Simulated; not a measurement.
All by the program, PBE, independent particles, with spin-orbit coupling, without spin polarisation; meshes and broadenings differ.

Task: Order these by electronic dielectric constant ε∞ (mean of the axes), highest first.
A. BeSe (F-43m), 16.3 Å³ an atom
B. PbF2 (Fm-3m), 17.4 Å³ an atom
C. ZnSe (F-43m), 22.8 Å³ an atom
D. PbSe (Fm-3m), 28.7 Å³ an atom

Result: D (39.71), C (7.68), A (6.53), B (3.88).

For reference: PbSe, least direct gap 0.20 eV, ε∞ = 39.71 along the first axis, strongest peak along the first axis at 2.29 eV; ZnSe, least direct gap 1.16 eV, ε∞ = 7.68 along the first axis, strongest peak along the first axis at 5.38 eV; BeSe, least direct gap 4.55 eV, ε∞ = 6.53 along the first axis, strongest peak along the first axis at 6.31 eV; PbF2, least direct gap 4.18 eV, ε∞ = 3.88 along the first axis, strongest peak along the first axis at 4.93 eV.

Wall times in the study that this comes from, which may hold more runs than are used here (cutoff 420 eV), on shared hosts:

| run | level | formula | atoms | k-mesh | dense mesh | hardware | wall time |
| --- | --- | --- | --- | --- | --- | --- | --- |
| SCF and bands | PBE | PbSe | 2 | 6×6×6 | – | 4 threads of Intel Xeon Platinum 8259CL at 2.50GHz (Skylake/Cascade Lake) | 6.2 s |
| SCF and optical response | PBE, spin-orbit | PbSe | 2 | 6×6×6 | 8×8×8 | 4 threads of Intel Xeon Platinum 8259CL at 2.50GHz (Skylake/Cascade Lake) | 44 s |
| SCF and bands | PBE | ZnSe | 2 | 7×7×7 | – | 4 threads of Arm Neoverse V1 | 1.4 s |
| SCF and optical response | PBE, spin-orbit | ZnSe | 2 | 7×7×7 | 8×8×8 | 4 threads of Arm Neoverse V1 | 51 s |
| SCF and bands | PBE | BeSe | 2 | 8×8×8 | – | 4 threads of Arm Neoverse V1 | 1.1 s |
| SCF and optical response | PBE, spin-orbit | BeSe | 2 | 8×8×8 | 10×10×10 | 4 threads of Arm Neoverse V1 | 38 s |
| SCF and bands | PBE | PbF2 | 3 | 7×7×7 | – | 4 threads of Intel Xeon Platinum 8259CL at 2.50GHz (Skylake/Cascade Lake) | 1.1 s |
| SCF and optical response | PBE, spin-orbit | PbF2 | 3 | 7×7×7 | 8×8×8 | 4 threads of Intel Xeon Platinum 8259CL at 2.50GHz (Skylake/Cascade Lake) | 35 s |
